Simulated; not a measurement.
# Optical spectrum of NaF (Villiaumite), level by level, part 2 of 2

How far do the settings move the optical read-outs of NaF (Villiaumite)?

DFT, PBE, plane-wave PAW, default files, scalar-relativistic, independent-particle optical response without local fields.

So far. Step 4 (Hybrid HSE06): Against “base functional on a coarse mesh, 8×8×8”: ε∞ goes from 1.83 to 1.65 and the least direct gap goes from 6.29 to 8.46 eV, at 226 times that run's time. Step 5 (Functional LDA): ε∞ goes from 1.91 to 1.97, the least direct gap goes from 6.29 to 5.96 eV, the onset goes from 6.29 to 5.96 eV and the main peak goes from 13.8 to 13.4 eV, at about the same cost.

In doubt: masses and optical values from hybrid runs of this build are listed as unsure, which bears on optical spectra.

## 6. Functional r2SCAN (continued)

Level of this step: DFT, r2SCAN, plane-wave PAW, default files, scalar-relativistic, independent-particle optical response without local fields.

The Im ε has structure finer than the step of the table below, so its rows give means over 0.5 eV, whole bins alone (the curve runs from 0 to 20 eV). Peaks (eV: height): base run 11.10: 1.18, 13.85: 2.58; functional r2SCAN 11.95: 1.11, 14.65: 2.45.

The runs together. Table of Im ε by photon energy; means over each step:

```
photon energy (eV)  base run  functional r2SCAN
               5.5         0                  0
               6.0   0.00745                  0
               6.5     0.274                  0
               7.0     0.511             0.0515
               7.5     0.613              0.343
               8.0     0.674              0.491
               8.5     0.717              0.570
               9.0     0.753              0.622
               9.5     0.789              0.662
              10.0     0.835              0.697
              10.5     0.915              0.736
              11.0      1.11              0.791
              11.5      1.03              0.901
              12.0     0.842               1.07
              12.5     0.706              0.914
              13.0     0.675              0.760
              13.5      1.32              0.632
              14.0      2.14              0.672
              14.5      1.19               1.85
              15.0     0.901               1.59
              15.5     0.812              0.949
              16.0     0.852              0.740
              16.5     0.835              0.653
              17.0     0.759              0.661
              17.5     0.717              0.739
              18.0     0.711              0.703
              18.5     0.723              0.663
              19.0     0.994              0.664
              19.5      1.17              0.676
```

ε∞ goes from 1.91 to 1.82, the least direct gap goes from 6.29 to 7.11 eV, the onset goes from 6.29 to 7.11 eV and the main peak goes from 13.8 to 14.6 eV, at 1.6 times the base run's time.

## 7. Static response with local fields, r2SCAN

A static field by perturbation theory: the induced potential is included, and the Born charges come with it.

This step: DFT, r2SCAN, plane-wave PAW, default files, scalar-relativistic, static field response by perturbation theory with local fields.

File input.yaml:

```yaml
crystal:
  lattice:
    - [0.0, 2.32, 2.32]
    - [2.32, 0.0, 2.32]
    - [2.32, 2.32, 0.0]
  atoms:
    - { symbol: Na, position: [0.0, 0.0, 0.0] }
    - { symbol: F, position: [0.5, 0.5, 0.5] }
kpoints:
  mp_grid: { grid: [8, 8, 8] }
scf:
  occupations: { method: fixed }
hamiltonian:
  xc: r2scan
  pseudopotentials: { kind: paw }
dielectric: {}
```

Command:

```sh
dft run input.yaml --threads 4 --pin off --max-ram 8192MiB --backend cpu --events-out ev --progress --plain --runs-dir out
```

Numbers of over 12 decimals in the logs are rounded to 6 here.

Output:

```text
[...]
Crystal: 2 atoms, lattice volume = 24.974 Å³
Basis set: ecut = 500 eV, 609 PW (Γ), exchange–correlation on 96×96×96 points (64 copies of the dense FFT grid, shifted against one another)
Bands: 12, of which v1, the nominal top of the filled ones, is band 8 counted from 1 (7 counted from 0)
[...]
k-points: 59 of 512 (irreducible under 8 space group operations, time reversal used)
[...]
SCF 1 converged in 7 iterations: F = -2301.369250 eV  dr2 = 1.87e-11
[...]
DFPT response loops at Γ: preconditioner auto → none (the input reference at scf.mixing.eps_inf says where Resta's filter doesn't serve); β = 0.50; Broyden in place of MSR1
SCF converged after 7 iterations
Free energy (F): -2301.369250 eV
[...]
Fermi energy:    0.357173 eV
[...]
ε∞ (high-frequency dielectric tensor):
[...]
```

Wall time 2.8 s (4 threads of Arm Neoverse V1, shared host); peak memory 0.49 GiB; 10 s of CPU time.

Read-outs, printed or worked out from the files:

```
electronic dielectric constant ε∞, mean over x, y and z (by symmetry where fewer were run) : 1.808
```

ε∞ with local fields:

```
1.81 0.00 0.00
0.00 1.81 0.00
0.00 0.00 1.81
```

Diagonal elements. Born, by row:

```
atom  Z*xx (e)  Z*yy (e)  Z*zz (e)
 Na1     1.006     1.006     1.006
  F2    -1.006    -1.006    -1.006
```

The ε∞ with local fields is isotropic, 1.81.

## 8. Runs side by side

Missteps, static runs and runs along another axis are left out of this table.

Times are for 4 threads of Arm Neoverse V1, shared host. The runs compared:

```
no.                                                        run  electronic dielectric constant ε∞, mean over x, y and z (by symmetry where fewer were run)  least direct gap on the mesh (eV)     time  memory (GiB)
  1                                                   spectrum                                                                                       1.910                              6.295    2.3 s          0.47
  2  base functional on a coarse mesh, 8×8×8 (k not converged)                                                                                       1.827                              6.295   0.94 s          0.27
  3                             hybrid HSE06 (k not converged)                                                                                       1.652                              8.457  3.5 min          0.65
  4                                             functional LDA                                                                                       1.967                              5.957    2.3 s          0.45
  5                                          functional r2SCAN                                                                                       1.817                              7.113    3.8 s          0.55
```

## 9. Summary of results

| Quantity | Value |
| --- | --- |
| electronic dielectric constant ε∞, mean over x, y and z (by symmetry where fewer were run) (independent particles) | 1.91 |
| absorption onset, first axis (α over 10⁴ cm⁻¹, or the direct gap if that lies higher) | 6.29 eV |
| main peak of Im epsilon, first axis | 13.8 eV |
| electronic dielectric constant ε∞, mean over x, y and z (by symmetry where fewer were run) (static response with local fields, r2SCAN) | 1.81 |

In words: ε∞ moves most in “hybrid HSE06, against base functional on a coarse mesh, 8×8×8” (-10 %), “functional r2SCAN” (-5 %) and “functional LDA” (+3 %). Lines 0.15 eV wide carry a tail of absorption under the direct gap, past the threshold already at 6.24 eV. Across the runs of step 8 the electronic dielectric constant ε∞, mean over x, y and z (by symmetry where fewer were run) runs from 1.65 (hybrid HSE06 (k not converged)) to 1.97 (functional LDA), while the wall time spans a factor of 226. In the base spectrum excitons and phonon-assisted transitions are missing, and so are local fields; PBE gaps are as a rule too small, which pulls the onset down and ε∞ up. In the base run ε includes the program's bounded estimate of what the bands above those summed add.

[Logs are printed without paths, hosts, clocks, repeated set-up lines and the standing remarks that a program may print on its own settings, such as how far it seeks lower states.]

[Hosts, paths, dates, database ids (printed as entryN), source tags and the programs' standing remarks are cut or masked in the printed files.]
